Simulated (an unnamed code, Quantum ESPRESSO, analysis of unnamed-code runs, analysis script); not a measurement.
**H_i in Be3N2 (P6_3/mmc): levels and formation energies (Quantum ESPRESSO)**

At which Fermi levels does H_i in Be3N2 (P6_3/mmc) change its charge? Model: a cell of 120 host atoms with 1 H put in.

Calculated with Quantum ESPRESSO 7.5; Quantum ESPRESSO plane-wave DFT, PBEsol, GBRV 1.5 PBEsol potentials.

## Step 1: The starting structure

The cell holds 121 atoms: 72 Be, 48 N and 1 H. Its edges and angles: a = 9.834 Å, b = 9.834 Å, c = 9.713 Å, α = 90.0°, β = 90.0°, γ = 120.0°. It derives from Be3N2 (space group P6_3/mmc). Nearest the centre at fractional (0.500, 0.583, 0.539): H121 at 0.00 Å, Be94 at 0.90 Å, N112 at 0.90 Å, Be42 at 1.82 Å, Be101 at 1.82 Å, Be95 at 2.20 Å, Be6 at 2.20 Å, N54 at 2.20 Å.

Screening for the image-charge correction: ε∞ = (4.54, 4.54, 5.47) along x, y and z, ε0 = (11.73, 11.73, 35.52) along x, y and z, from a response run on this crystal (DFPT, PBEsol, ph.x of Quantum ESPRESSO) at that run's own cell.

The cell's shortest repeat is 9.7 Å.

## Step 2: Quantum ESPRESSO: the charge states

Each charge needs its own total energy at its own relaxed structure. Quantum ESPRESSO starts from the structures that the unnamed code relaxed in the same cell. A uniform background keeps charged cells neutral.

Method: Quantum ESPRESSO plane-wave DFT, PBEsol, GBRV 1.5 PBEsol potentials. One state in full; the table below says how the others differ.

Input file pw.in:

```
&CONTROL
  calculation = 'relax'
  prefix = 'pwscf'
  outdir = './tmp'
  pseudo_dir = './pseudo'
  tprnfor = .true.
  disk_io = 'low'
  nstep = 70
  forc_conv_thr = 0.00078
  etot_conv_thr = 0.0001
/
&SYSTEM
  ibrav = 0
  nat = 121
  ntyp = 3
  ecutwfc = 40
  ecutrho = 324
  nbnd = 269
  occupations = 'fixed'
  tot_charge = -1
  nosym = .true.
/
&ELECTRONS
  conv_thr = 1d-07
  electron_maxstep = 100
  mixing_beta = 0.5
/
&IONS
  ion_dynamics = 'bfgs'
/
ATOMIC_SPECIES
Be     9.0122 be_pbesol_v1.4.uspp.F.UPF
N     14.0070 n_pbesol_v1.2.uspp.F.UPF
H      1.0080 h_pbesol_v1.4.uspp.F.UPF
CELL_PARAMETERS angstrom
   8.5162338972    4.9168499798    0.0000000000
  -8.5162338972    4.9168499798    0.0000000000
   0.0000000000    0.0000000000    9.7126053568
ATOMIC_POSITIONS crystal
Be    -0.0012888189    0.3326225694    0.0769422666
Be     0.1662335627    0.1669559490    0.0785672397
[... 3 atom lines left out ...]
Be     0.3358373679    0.3365589441    0.5743755027
[... 35 atom lines left out ...]
Be     0.3321852381    0.5059147127    0.4221147417
[... 11 atom lines left out ...]
N      0.3263763819    0.6658501426    0.5014298753
[... 39 atom lines left out ...]
Be     0.5293284866    0.6658815123    0.5868858930
Be     0.6652089734    0.5300033644    0.5868755085
[... 4 atom lines left out ...]
Be     0.4922888726    0.8261930673    0.4219750351
Be     0.6654854458    0.6661640167    0.4134925648
[... 4 atom lines left out ...]
Be     0.4979918439    0.4986669870    0.7747242771
[... 5 atom lines left out ...]
N      0.4946153505    0.4952844810    0.4838226543
N      0.6651241833    0.8365635194    0.4840294043
[... 4 atom lines left out ...]
N      0.4954372658    0.6657513634    0.7560729593
[... 2 atom lines left out ...]
H      0.6654083097    0.6660850389    0.6299120414
K_POINTS crystal
1
0.25 0.25 0.25 1.0
```

Input file pp_potential.in:

```
&INPUTPP
  prefix = 'pwscf'
  outdir = './tmp'
  filplot = 'potential.dat'
  plot_num = 11
/
&PLOT
  nfile = 1
  filepp(1) = 'potential.dat'
  iflag = 3
  output_format = 6
  fileout = 'potential.cube'
/
```

Launch:

```console
> OMP_NUM_THREADS=1 mpirun -n 4 pw.x -in pw.in > pw.out
> OMP_NUM_THREADS=1 mpirun -n 4 pp.x -in pp_potential.in > pp_potential.out
```

What it wrote:

```text
[shortened: banners, details of potentials and solvers, and blank lines are left out]
     one sub-group per band group will be used
     scalapack distributed-memory algorithm (size of sub-group:  2*  2 procs)
     bravais-lattice index     =            0
     lattice parameter (alat)  =      18.5830  a.u.
     unit-cell volume          =    5489.0461 (a.u.)^3
     number of atoms/cell      =          121
     number of atomic types    =            3
     number of electrons       =       530.00
     number of Kohn-Sham states=          269
     kinetic-energy cutoff     =      40.0000  Ry
     charge density cutoff     =     324.0000  Ry
     scf convergence threshold =      1.0E-07
     mixing beta               =       0.5000
     number of iterations used =            8  plain     mixing
     energy convergence thresh.=      1.0E-04
     force convergence thresh. =      7.8E-04
     Exchange-correlation= SLA  PW   PSX  PSC
                           (   1   4  10   8   0   0   0)
     nstep                     =           70
     crystal axes: (cart. coord. in units of alat)
               a(1) = (   0.866025   0.500000   0.000000 )
               a(2) = (  -0.866025   0.500000   0.000000 )
               a(3) = (   0.000000   0.000000   0.987686 )
     PseudoPot. # 1 for Be read from file:
     be_pbesol_v1.4.uspp.F.UPF
     Pseudo is Ultrasoft, Zval =  4.0
[...]
PseudoPot. # 2 for N  read from file:
     n_pbesol_v1.2.uspp.F.UPF
     Pseudo is Ultrasoft + core correction, Zval =  5.0
     PseudoPot. # 3 for H  read from file:
     h_pbesol_v1.4.uspp.F.UPF
     Pseudo is Ultrasoft, Zval =  1.0
     atomic species   valence    mass     pseudopotential
[...]
Forces acting on atoms (cartesian axes, Ry/au):
     atom    1 type  1   force =    -0.00003396   -0.00002240   -0.00011253
[...]
Total force =     0.003818     Total SCF correction =     0.000188
[...]
number of scf cycles    =   1
     number of bfgs steps    =   0
     energy             new  =   -2997.6795014369 Ry
     new trust radius        =       0.0012798559 bohr
[...]
ATOMIC_POSITIONS (crystal)
Be              -0.0012910796        0.3326224190        0.0769361355
[...]
Self-consistent Calculation
     iteration #  1     ecut=    40.00 Ry     beta= 0.50
     total energy              =   -2997.67951207 Ry
     estimated scf accuracy    <       0.00000229 Ry
     iteration #  2     ecut=    40.00 Ry     beta= 0.50
     total energy              =   -2997.67951257 Ry
     estimated scf accuracy    <       0.00000080 Ry
     iteration #  3     ecut=    40.00 Ry     beta= 0.50
[...]
k = 0.0000 0.5000 0.2531 ( 23448 PWs)   bands (ev):
   -89.3140 -89.2630 -89.2629 -89.2616 -89.2615 -89.2613 -89.2611 -89.2515
[...]
highest occupied, lowest unoccupied level (ev):     8.7768   12.6938
!    total energy              =   -2997.67951272 Ry
     estimated scf accuracy    <       0.00000003 Ry
[...]
convergence has been achieved in   3 iterations
     Forces acting on atoms (cartesian axes, Ry/au):
     atom    1 type  1   force =    -0.00001924   -0.00001848   -0.00004857
[...]
Total force =     0.002372     Total SCF correction =     0.000460
[...]
bfgs converged in   2 scf cycles and   1 bfgs steps
[...]
End of BFGS Geometry Optimization
     Final energy             =   -2997.6795127194 Ry
[...]
ATOMIC_POSITIONS (crystal)
Be              -0.0012910796        0.3326224190        0.0769361355
[...]
JOB DONE.
```

Wall time 2 min (4 MPI ranks of Intel Xeon 6975P-C (Granite Rapids), shared host); peak memory 3.7 GiB.

The runs, on 4 MPI ranks of Intel Xeon 6975P-C (Granite Rapids), shared host:

```csv
charge,moment held (μB),k-points,occupations,outcome,force calls,largest force component (eV/Å),time
−1,no spin,"one point at (¼, ¼, ¼)",fixed,converged,2,0.018,2 min
+1,no spin,"one point at (¼, ¼, ¼)",0.01 eV wide,converged,6,0.015,5.2 min
0,1,"one point at (¼, ¼, ¼)",fixed,converged,1,0.017,3.7 min
```

## Step 3: Corrections and levels

A charged cell interacts with its periodic copies and the background. The energy of a point charge, screened by the host's static dielectric constant, removes the leading part. The potential at far atoms (Gaussian weight of 0.7 Å), less the host's and less the model's, gives a shift, which enters times the charge.

The host is the defect-free supercell at the same k-points; band edges come from the unit cell, dense mesh. Chemical potentials: Be (hcp), H (H2 molecule) and N (N2 molecule), in the same program.

Quantum ESPRESSO, by state, in eV:

```csv
charge,moment (μB),"energy over the host, electrons at the valence top",point-charge term,shift at far sites,its spread,correction
−1,0,-11.251,0.119,0.030,0.075,0.089
+1,0,-15.916,0.119,-0.026,0.092,0.094
0,1,-12.409,0.000,0.010,0.036,0.000
```

Potentials at atomic sites for charge −1, some of the atoms:

```csv
atom,"distance from the model charge, at the starting site (Å)",potential less the host's (eV),point-charge model (eV)
Be94,0.850,0.267,0.690
N118,2.265,0.053,0.256
N23,2.988,0.016,0.005
Be65,3.545,0.151,-0.029
Be108,3.730,-0.104,-0.005
Be105,3.987,0.000,-0.009
Be9,4.315,-0.206,0.024
N88,4.576,0.037,-0.049
Be33,4.701,-0.008,0.064
N58,4.975,0.051,-0.057
Be61,5.101,-0.009,0.006
N111,5.311,-0.078,-0.018
Be67,5.513,0.087,-0.052
N27,5.845,-0.022,-0.064
Be1,6.196,0.041,-0.059
```

Levels between the charges obtained, the lowest state of each, in eV from the valence top:

```csv
level,corrected,uncorrected
(+1/0),3.413,3.507
(0/−1),1.247,1.158
```

Limit set by the element alone; other compounds of these elements are not counted. Chemical potentials from the elements' reference states: Be 0.00 eV, N -2.88 eV, H 0.00 eV. Formation energies (Be-rich), with the Fermi level at the valence top and at the conduction bottom (gap 3.24 eV):

```csv
charge,at valence top (eV),at conduction bottom (eV),correction included (eV)
+1,-0.23,3.01,0.09
0,3.18,3.18,0.00
−1,4.43,1.19,0.09
```

```tsv
Fermi level (eV)	lowest formation energy (eV)
0.00	-0.23
0.29	0.06
0.59	0.36
0.88	0.65
1.18	0.95
1.47	1.24
1.77	1.54
2.06	1.83
2.36	2.07
2.65	1.78
2.95	1.48
3.24	1.19
```

Limit set by the element alone; other compounds of these elements are not counted. Chemical potentials from the elements' reference states: N 0.00 eV, Be -1.92 eV, H 0.00 eV. Formation energies (N-rich), with the Fermi level at the valence top and at the conduction bottom (gap 3.24 eV):

```csv
charge,at valence top (eV),at conduction bottom (eV),correction included (eV)
+1,-0.23,3.01,0.09
0,3.18,3.18,0.00
−1,4.43,1.19,0.09
```

Fermi level (eV), lowest formation energy (eV) and a bar from the least value:
```
     0.00      -0.23 
     0.29       0.06 ####
     0.59       0.36 ########
     0.88       0.65 ############
     1.18       0.95 ###############
     1.47       1.24 ###################
     1.77       1.54 #######################
     2.06       1.83 ###########################
     2.36       2.07 ##############################
     2.65       1.78 ##########################
     2.95       1.48 ######################
     3.24       1.19 ##################
```

## Step 4: Summary of results

* gap of the host: 3.24 eV
* level (plus 1/minus 1): 2.33 eV above the valence top
* formation energy at charge plus 1, Fermi level at the valence top, the exchanged atoms from their elements: -0.23 eV

**Reading.** With Quantum ESPRESSO, H_i has (+1/−1) at 2.33 eV above the valence top, in a gap of 3.24 eV (charges −1 to +1 were run). The largest correction, 0.094 eV at charge +1, is 0.119 eV from the point charge and -0.025 eV from the shift. Of the steps between neighbouring charges, (+1/0) (3.41 eV) lies outside the gap. Where such a step puts a carrier into a host band, it costs more at these k-points than at the band edge (no band-filling term is applied), and its value means little; where the carrier stays bound, the too small gap or a large relaxation puts the step outside. The step into charge 0 lies higher than the step out of it, so by these energies that charge is never the lowest (negative-U order). The largest move off an ideal site is 1.7 Å at charge −1 and 2.6 Å at +1; each charge was relaxed from one start, so a lower structure may have been missed. The added atom ends up to 2.6 Å from its starting site, where the model charge stands; other sites weren't tried, so a charge may sit in a place that isn't its lowest. Under Be-rich conditions the lowest formation energy of the charges run is negative for Fermi levels from 0.00 to 0.23 eV. Under N-rich conditions the lowest formation energy of the charges run is negative for Fermi levels from 0.00 to 0.23 eV. The foreign element is taken from its own standard phase; compounds that it forms with the host's elements would lower its chemical potential, for oxides and fluorides by several eV, and raise these energies as much, so the negative values may come from the reference alone. The elemental reference is the H2 molecule, taken at 0 K, with no correction of the binding and no zero-point energy. What this leaves open: one k-point off the zone centre stands for the whole zone; the host was not tested for a distortion of lower energy; PBEsol makes the gap too small and tends to spread out bound carriers.

[Logs are printed without paths, hosts, clocks, repeated set-up lines and the standing remarks that a program may print on its own settings, such as how far it seeks lower states.]

[Hosts, paths, dates, database ids (printed as entryN), source tags and the programs' standing remarks are cut or masked in the printed files.]

[Where a table of states has a column of steps, it counts the stored structures, which are thinned; the runs took as many ionic steps or more.]

[For some hosts the program warned that the k-mesh of the response run may be too coarse for force constants and the static dielectric constant; such warnings are not shown here.]
